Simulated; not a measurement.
**GaP: what the settings do to the optical spectrum**

Settings are changed, step by step, from a base run on GaP.

Method: DFT, PBE, plane-wave PAW, default files, scalar-relativistic, independent-particle optical response without local fields.

### 1. The structure

It takes space group F-43m (No. 216, cubic). The conventional cell has a = 5.451 Å, b = 5.451 Å, c = 5.451 Å, α = 90.00°, β = 90.00°, γ = 90.00°. Ga has 4 P at 2.36 Å nearest. Nearest to P lie 4 Ga at 2.36 Å. Farther neighbours are not listed.

### 2. Spectrum

With the density converged, the vertical transitions are summed over the zone.

Contents of input.yaml:

```yaml
crystal:
  lattice:
    - [0.0, 2.72525, 2.72525]
    - [2.72525, 0.0, 2.72525]
    - [2.72525, 2.72525, 0.0]
  atoms:
    - { symbol: Ga, position: [0.0, 0.0, 0.0] }
    - { symbol: P, position: [0.75, 0.75, 0.75] }
kpoints:
  mp_grid: { grid: [7, 7, 7] }
scf:
  occupations: { method: fixed }
hamiltonian:
  xc: pbe
  pseudopotentials: { kind: paw }
output:
  optics:
    e_range: [0, 40]
    de: 0.05
    sigma: 0.1
    nscf_kmesh: { grid: [10, 10, 10] }
    bands: auto
```

On the command line:

```bash
$ dft run input.yaml --threads 2 --pin off --max-ram 5120MiB --backend cpu --events-out ev --progress --plain --runs-dir out
```

Numbers of over 12 decimals in the logs are rounded to 6 here.

Log:

```text
[...]
Crystal: 2 atoms, lattice volume = 40.481 Å³
Basis set: ecut = 420 eV, 749 PW (Γ)
Bands: 13, of which v1, the nominal top of the filled ones, is band 9 counted from 1 (8 counted from 0)
[...]
Space group: F-43m (ITA 216), of the structure as read, at distance tolerance 3.4e-5 Å
k-points: 20 of 343 (time reversal used)
[...]
preconditioner: auto → none  [insulator: Δε(μ)=1.580 eV  Ē_g=15.508 eV  n_scr=14 (ndim 8)  ℏωp=24.8 eV  f_vac=0.011  ε∞_Penn≈3.5]
[...]
SCF 1 converged in 9 iterations: F = -4539.544212 eV  dr2 = 8.11e-12
[...]
SCF converged after 9 iterations
Free energy (F): -4539.544212 eV
[...]
Fermi energy:    7.087828 eV
[...]
(head of the table of spectra)
# eps_inf(xx yy zz) = 10.893534 10.893534 10.893534
# eps_inf_bands = all
# eps_inf_summed_bands(xx yy zz) = 10.861817 10.861817 10.861817
# eps_inf_completed(xx yy zz) = 10.893534 10.893534 10.893534
# k_sum = mesh_cells
# eps2_relative_error = 0.0027
# eps_inf_relative_error = 0.0037
# f_sum_n_eff(xx yy zz) = 9.855806 9.855806 9.855806 of n_electrons = 18.000000
# f_sum_n_eff_momentum_only(xx yy zz) = 9.373738 9.373738 9.373738
# n_bands = 44
# n_bands_set_by = photon_energy
# valid_up_to_ev = 43.163023
# evaluated_top_ev = 63.100000
# all_electron_strengths = true
# band_completion = completed
# lanczos_steps = 6
# wanted_up_to_ev = 32.466329
# change_inside_cells = 0.0002 (estimated)
```

It took 17 s on 2 threads of Intel Xeon Platinum 8488C (Sapphire Rapids), shared host; peak memory 0.7 GiB.

This step gave:

| Property | Result |
| --- | --- |
| electronic dielectric constant ε∞, mean over x, y and z (by symmetry where fewer were run) | 10.89 |
| absorption onset, first axis (α over 10⁴ cm⁻¹, or the direct gap if that lies higher) | 1.905 eV |
| main peak of Im epsilon, first axis | 4.485 eV |
| centre of weight of the strongest loss peak in the window | 15.98 eV |
| photocurrent from vertical transitions in a film 500 nm thick on a perfect mirror (two passes), AM1.5G, no front reflection, all carriers collected | 16.70 mA/cm² |
| least direct gap on the mesh | 1.828 eV |
| bands summed | 44 |
| spectra valid up to | 43.16 eV |
| program's estimate of the k-sum error in Im epsilon | 0.27 % |
| electrons in the f-sum | 9.856 |

The Im ε, any direction has structure finer than the step of the table below, so its rows give means over 1 eV, whole bins alone (the curve runs from 0 to 40 eV). Peaks (eV: height): 4.5: 41.8.

Table of Im ε, any direction by photon energy; means over each step:

photon energy (eV), Im ε, any direction and a bar:
```
        1        0.0 
        2        0.6 #
        3        9.9 ###############
        4       19.8 ##############################
        5       17.8 ###########################
        6       10.1 ###############
        7        4.7 #######
        8        2.7 ####
        9        2.2 ###
       10        1.4 ##
       11        0.9 #
       12        0.6 #
       13        0.4 #
       14        0.3 
       15        0.2 
       16        0.2 
       17        0.2 
       18        0.2 
       19        0.2 
       20        0.2 
       21        0.1 
       22        0.1 
       23        0.1 
       24        0.1 
       25        0.1 
       26        0.1 
       27        0.1 
       28        0.1 
       29        0.1 
       30        0.1 
       31        0.1 
       32        0.1 
       33        0.1 
       34        0.1 
       35        0.1 
       36        0.1 
       37        0.1 
       38        0.1 
       39        0.1
```

### 3. Static response, r2SCAN

Perturbation theory gives the static response with local fields and the functional's kernel, and it needs no empty bands.

This step: DFT, r2SCAN, plane-wave PAW, default files, scalar-relativistic, static field response by perturbation theory with local fields.

input.yaml, the sections that differ from step 2:

```yaml
hamiltonian:
  xc: r2scan
  pseudopotentials: { kind: paw }
dielectric: {}
# crystal, kpoints, scf: as in step 2
# output: removed
```

Log:

```text
[...]
Crystal: 2 atoms, lattice volume = 40.481 Å³
Basis set: ecut = 500 eV, 965 PW (Γ), exchange–correlation on 120×120×120 points (64 copies of the dense FFT grid, shifted against one another)
Bands: 13, of which v1, the nominal top of the filled ones, is band 9 counted from 1 (8 counted from 0)
[...]
k-points: 64 of 343 (irreducible under 4 space group operations, time reversal used)
[...]
SCF 1 converged in 8 iterations: F = -4550.479722 eV  dr2 = 2.26e-11
[...]
DFPT response loops at Γ: preconditioner auto → none (the input reference at scf.mixing.eps_inf says where Resta's filter doesn't serve); β = 0.50; Broyden in place of MSR1
[...]
Bands: 10, of which v1, the nominal top of the filled ones, is band 9 counted from 1 (8 counted from 0)
k-points: 60 of 512 (irreducible under 6 space group operations, time reversal used)
[...]
SCF 1 converged in 4 iterations: F = -4550.482297 eV  dr2 = 1.42e-8
[...]
SCF converged after 8 iterations
Free energy (F): -4550.479722 eV
[...]
Fermi energy:    6.901215 eV
[...]
ε∞ (high-frequency dielectric tensor):
[...]
solved inside a basis spanned on kpoints, on 8×8×8 k-points, its susceptibility summed on 12×12×12: ε∞ is read to err by 2.8e-2, Z* by 1.4e-2 e (field_mesh: kpoints solves on kpoints); Z* is corrected for what the basis lacks
```

The job ended after 32 s (2 threads; peak memory 0.82 GiB; 63 s of CPU time).

This step gave:

```
electronic dielectric constant ε∞, mean over x, y and z (by symmetry where fewer were run) : 9.361
```

ε∞ with local fields:

```
9.36 0.00 0.00
0.00 9.36 0.00
0.00 0.00 9.36
```

Diagonal elements. Born, by row:

| atom | Z*xx (e) | Z*yy (e) | Z*zz (e) |
| --- | --- | --- | --- |
| Ga1 | 2.147 | 2.147 | 2.147 |
| P2 | -2.147 | -2.147 | -2.147 |

The ε∞ with local fields is isotropic, 9.36.

### 4. Denser mesh, 13×13×13

The spectrum is a sum over the zone, so the mesh is the first thing to converge.

This step: DFT, PBE, plane-wave PAW, default files, scalar-relativistic, independent-particle optical response without local fields.

input.yaml, the sections that differ from step 3:

```yaml
hamiltonian:
  xc: pbe
  pseudopotentials: { kind: paw }
output:
  optics:
    e_range: [0, 40]
    de: 0.05
    sigma: 0.1
    nscf_kmesh: { grid: [13, 13, 13] }
    bands: auto
# crystal, kpoints, scf: as in step 3
# dielectric: removed
```

Log:

```text
[...]
Crystal: 2 atoms, lattice volume = 40.481 Å³
Basis set: ecut = 420 eV, 749 PW (Γ)
Bands: 13, of which v1, the nominal top of the filled ones, is band 9 counted from 1 (8 counted from 0)
[...]
k-points: 20 of 343 (time reversal used)
[...]
SCF 1 converged in 9 iterations: F = -4539.544212 eV  dr2 = 8.11e-12
[...]
SCF converged after 9 iterations
Free energy (F): -4539.544212 eV
[...]
Fermi energy:    7.087828 eV
[...]
(head of the table of spectra)
# eps_inf(xx yy zz) = 10.893855 10.893855 10.893855
# eps_inf_bands = all
# eps_inf_summed_bands(xx yy zz) = 10.862144 10.862144 10.862144
# eps_inf_completed(xx yy zz) = 10.893855 10.893855 10.893855
# k_sum = mesh_cells
# eps2_relative_error = 0.0013
# eps_inf_relative_error = 0.0037
# f_sum_n_eff(xx yy zz) = 9.855184 9.855184 9.855184 of n_electrons = 18.000000
# f_sum_n_eff_momentum_only(xx yy zz) = 9.374001 9.374001 9.374001
# n_bands = 44
# n_bands_set_by = photon_energy
# valid_up_to_ev = 43.113002
# evaluated_top_ev = 63.100000
# all_electron_strengths = true
# band_completion = completed
# lanczos_steps = 6
# wanted_up_to_ev = 32.466329
# change_inside_cells = 0.0001 (estimated)
```

Elapsed: 17 s, on 2 threads; peak memory 0.78 GiB; 33 s of CPU time.

This step gave:

| Property | Result |
| --- | --- |
| electronic dielectric constant ε∞, mean over x, y and z (by symmetry where fewer were run) | 10.89 |
| spectra valid up to | 43.11 eV |
| program's estimate of the k-sum error in Im epsilon | 0.13 % |
| electrons in the f-sum | 9.855 |

The Im ε has structure finer than the step of the table below, so its rows give means over 2 eV, whole bins alone (the curve runs from 0 to 40 eV). Peaks (eV: height): base run 4.5: 41.8; denser mesh, 13×13×13 4.5: 41.8.

The runs together. The Im ε by photon energy; means over each step:

| photon energy (eV) | base run | denser mesh, 13×13×13 |
| --- | --- | --- |
| 2 | 2.26 | 2.26 |
| 4 | 18.7 | 18.7 |
| 6 | 9.55 | 9.55 |
| 8 | 2.96 | 2.95 |
| 10 | 1.42 | 1.42 |
| 12 | 0.628 | 0.628 |
| 14 | 0.322 | 0.322 |
| 16 | 0.198 | 0.198 |
| 18 | 0.215 | 0.215 |
| 20 | 0.198 | 0.198 |
| 22 | 0.122 | 0.122 |
| 24 | 0.108 | 0.108 |
| 26 | 0.111 | 0.111 |
| 28 | 0.109 | 0.109 |
| 30 | 0.0885 | 0.0884 |
| 32 | 0.0902 | 0.0902 |
| 34 | 0.0710 | 0.0709 |
| 36 | 0.0718 | 0.0717 |
| 38 | 0.0792 | 0.0792 |

ε∞ stays at 10.9, the least direct gap stays at 1.83 eV, the onset stays at 1.91 eV and the main peak stays at 4.48 eV, at about the same cost.

### 5. Settings drawn wide

A setting or two is moved away from the usual value to see whether the spectrum cares.

input.yaml, the sections that differ from step 4:

```yaml
scf:
  occupations: { method: tetrahedron }
output:
  optics:
    e_range: [0, 40]
    de: 0.05
    sigma: 0.1
    nscf_kmesh: { grid: [10, 10, 10] }
    bands: auto
# crystal, kpoints, hamiltonian: as in step 4
```

Log:

```text
[...]
Crystal: 2 atoms, lattice volume = 40.481 Å³
Basis set: ecut = 420 eV, 749 PW (Γ)
Bands: 13, of which v1, the nominal top of the filled ones, is band 9 counted from 1 (8 counted from 0)
[...]
k-points: 20 of 343 (time reversal used)
[...]
SCF 1 converged in 9 iterations: F = -4539.544212 eV  dr2 = 7.72e-12
[...]
SCF converged after 9 iterations
[...]
Free energy (F): -4539.544212 eV
[...]
Fermi energy:    7.087828 eV
[...]
(head of the table of spectra)
# eps_inf(xx yy zz) = 10.893535 10.893535 10.893535
# eps_inf_bands = all
# eps_inf_summed_bands(xx yy zz) = 10.861817 10.861817 10.861817
# eps_inf_completed(xx yy zz) = 10.893535 10.893535 10.893535
# k_sum = mesh_cells
# eps2_relative_error = 0.0027
# eps_inf_relative_error = 0.0037
# f_sum_n_eff(xx yy zz) = 9.855806 9.855806 9.855806 of n_electrons = 18.000000
# f_sum_n_eff_momentum_only(xx yy zz) = 9.373738 9.373738 9.373738
# n_bands = 44
# n_bands_set_by = photon_energy
# valid_up_to_ev = 43.163023
# evaluated_top_ev = 63.100000
# all_electron_strengths = true
# band_completion = completed
# lanczos_steps = 6
# wanted_up_to_ev = 32.466329
# change_inside_cells = 0.0002 (estimated)
```

Elapsed: 13 s, on 2 threads; peak memory 0.69 GiB; 26 s of CPU time.

Numbers from this step:

| Property | Result |
| --- | --- |
| spectra valid up to | 43.16 eV |
| program's estimate of the k-sum error in Im epsilon | 0.27 % |
| electrons in the f-sum | 9.856 |

The Im ε has structure finer than the step of the table below, so its rows give means over 2 eV, whole bins alone (the curve runs from 0 to 40 eV). Peaks (eV: height): base run 4.5: 41.8; settings drawn wide 4.5: 41.8.

The runs together. Table of Im ε by photon energy; means over each step:

| photon energy (eV) | base run | settings drawn wide |
| --- | --- | --- |
| 2 | 2.26 | 2.26 |
| 4 | 18.7 | 18.7 |
| 6 | 9.55 | 9.55 |
| 8 | 2.96 | 2.96 |
| 10 | 1.42 | 1.42 |
| 12 | 0.628 | 0.628 |
| 14 | 0.322 | 0.322 |
| 16 | 0.198 | 0.198 |
| 18 | 0.215 | 0.215 |
| 20 | 0.198 | 0.198 |
| 22 | 0.122 | 0.122 |
| 24 | 0.108 | 0.108 |
| 26 | 0.111 | 0.111 |
| 28 | 0.109 | 0.109 |
| 30 | 0.0885 | 0.0885 |
| 32 | 0.0902 | 0.0902 |
| 34 | 0.0710 | 0.0710 |
| 36 | 0.0718 | 0.0718 |
| 38 | 0.0792 | 0.0792 |

ε∞ stays at 10.9, the least direct gap stays at 1.83 eV, the onset stays at 1.91 eV and the main peak stays at 4.48 eV, at about the same cost.

### 6. Settings drawn wide

The geometry of step 2 again, with the occupations and the smearing width changed.

input.yaml, as its differences from that of step 5:

```diff
@@ -11,3 +11,3 @@
 scf:
-  occupations: { method: tetrahedron }
+  occupations: { method: fermi_dirac, width: 0.15 }
 hamiltonian:
```

Log:

```text
[...]
Crystal: 2 atoms, lattice volume = 40.481 Å³
Basis set: ecut = 420 eV, 749 PW (Γ)
Bands: 13, of which v1, the nominal top of the filled ones, is band 9 counted from 1 (8 counted from 0)
[...]
k-points: 20 of 343 (time reversal used)
[...]
SCF 1 converged in 9 iterations: F = -4539.544293 eV  dr2 = 6.61e-12
[...]
SCF converged after 9 iterations
Free energy (F): -4539.544293 eV
[...]
Fermi energy:    7.832019 eV
[...]
(head of the table of spectra)
# eps_inf(xx yy zz) = 10.893229 10.893229 10.893229
# eps_inf_bands = all
# eps_inf_summed_bands(xx yy zz) = 10.867452 10.867452 10.867452
# eps_inf_completed(xx yy zz) = 10.893229 10.893229 10.893229
# k_sum = mesh_cells
# eps2_relative_error = 0.0027
# eps_inf_relative_error = 0.0037
# f_sum_n_eff(xx yy zz) = 10.530923 10.530923 10.530923 of n_electrons = 18.000000
# f_sum_n_eff_momentum_only(xx yy zz) = 9.577034 9.577034 9.577034
# n_bands = 53
# n_bands_set_by = photon_energy
# valid_up_to_ev = 46.439084
# evaluated_top_ev = 69.600000
# all_electron_strengths = true
# band_completion = completed
# lanczos_steps = 5
# wanted_up_to_ev = 32.466329
# change_inside_cells = 0.0002 (estimated)
```

It took 16 s on 2 threads; peak memory 0.72 GiB; 32 s of CPU time.

Read-outs, printed or worked out from the files:

| Item | Value |
| --- | --- |
| bands summed | 53 |
| spectra valid up to | 46.44 eV |
| electrons in the f-sum | 10.53 |

The Im ε has structure finer than the step of the table below, so its rows give means over 1 eV, whole bins alone (the curve runs from 0 to 40 eV). Peaks (eV: height): base run 4.5: 41.8; settings drawn wide 4.5: 41.8.

The runs together. Table of Im ε by photon energy; means over each step:

| photon energy (eV) | base run | settings drawn wide |
| --- | --- | --- |
| 1 | 0 | 0 |
| 2 | 0.648 | 0.648 |
| 3 | 9.91 | 9.91 |
| 4 | 19.8 | 19.8 |
| 5 | 17.8 | 17.8 |
| 6 | 10.1 | 10.1 |
| 7 | 4.71 | 4.71 |
| 8 | 2.70 | 2.70 |
| 9 | 2.17 | 2.17 |
| 10 | 1.42 | 1.42 |
| 11 | 0.905 | 0.905 |
| 12 | 0.611 | 0.611 |
| 13 | 0.437 | 0.437 |
| 14 | 0.323 | 0.323 |
| 15 | 0.225 | 0.225 |
| 16 | 0.191 | 0.191 |
| 17 | 0.232 | 0.232 |
| 18 | 0.192 | 0.192 |
| 19 | 0.226 | 0.226 |
| 20 | 0.199 | 0.199 |
| 21 | 0.148 | 0.148 |
| 22 | 0.121 | 0.121 |
| 23 | 0.113 | 0.113 |
| 24 | 0.107 | 0.107 |
| 25 | 0.108 | 0.108 |
| 26 | 0.106 | 0.106 |
| 27 | 0.110 | 0.110 |
| 28 | 0.119 | 0.119 |
| 29 | 0.101 | 0.101 |
| 30 | 0.0853 | 0.0853 |
| 31 | 0.0871 | 0.0871 |
| 32 | 0.0926 | 0.0926 |
| 33 | 0.0846 | 0.0846 |
| 34 | 0.0664 | 0.0663 |
| 35 | 0.0766 | 0.0766 |
| 36 | 0.0673 | 0.0673 |
| 37 | 0.0729 | 0.0728 |
| 38 | 0.0816 | 0.0816 |
| 39 | 0.0731 | 0.0731 |

ε∞ stays at 10.9, the least direct gap stays at 1.83 eV, the onset stays at 1.91 eV and the main peak stays at 4.48 eV, at about the same cost.

### 7. Cost and result

Missteps, static runs and runs along another axis are left out of this table.

Times are for 2 threads of Intel Xeon Platinum 8488C (Sapphire Rapids), shared host. Results by setting:

| no. | run | electronic dielectric constant ε∞, mean over x, y and z (by symmetry where fewer were run) | absorption onset, first axis (α over 10⁴ cm⁻¹, or the direct gap if that lies higher) (eV) | centre of weight of the strongest loss peak in the window (eV) | main peak of Im epsilon, first axis (eV) | time | memory (GiB) |
| --- | --- | --- | --- | --- | --- | --- | --- |
| 1 | spectrum | 10.89 | 1.905 | 15.98 | 4.485 | 17 s | 0.7 |
| 2 | denser mesh, 13×13×13 | 10.89 | 1.905 | 15.98 | 4.485 | 17 s | 0.78 |
| 3 | settings drawn wide | 10.89 | 1.905 | 15.98 | 4.485 | 13 s | 0.69 |
| 4 | settings drawn wide | 10.89 | 1.905 | 15.98 | 4.485 | 16 s | 0.72 |

### 8. Results

```json
{
  "electronic dielectric constant ε∞, mean over x, y and z (by symmetry where fewer were run) (independent particles)": "10.9",
  "absorption onset, first axis (α over 10⁴ cm⁻¹, or the direct gap if that lies higher)": "1.91 eV",
  "main peak of Im epsilon, first axis": "4.48 eV",
  "centre of weight of the strongest loss peak in the window, first axis": "16.0 eV",
  "photocurrent from vertical transitions in a film 500 nm thick on a perfect mirror (two passes), AM1.5G, no front reflection, all carriers collected": "16.7 mA/cm²",
  "electronic dielectric constant ε∞, mean over x, y and z (by symmetry where fewer were run) (static response, r2SCAN)": "9.36"
}
```

**Reading.** ε∞ changes by under 1 % in “denser mesh, 13×13×13”, “settings drawn wide” and “settings drawn wide”. The absorption coefficient passes 10⁴ cm⁻¹ at 1.91 eV, inside the visible range. In the base spectrum excitons and phonon-assisted transitions are missing, and so are local fields; PBE gaps are as a rule too small, which pulls the onset down and ε∞ up. In the base run ε includes the program's bounded estimate of what the bands above those summed add.

[Logs are printed without paths, hosts, clocks, repeated set-up lines and the standing remarks that a program may print on its own settings, such as how far it seeks lower states.]

[Hosts, paths, dates, database ids (printed as entryN), source tags and the programs' standing remarks are cut or masked in the printed files.]
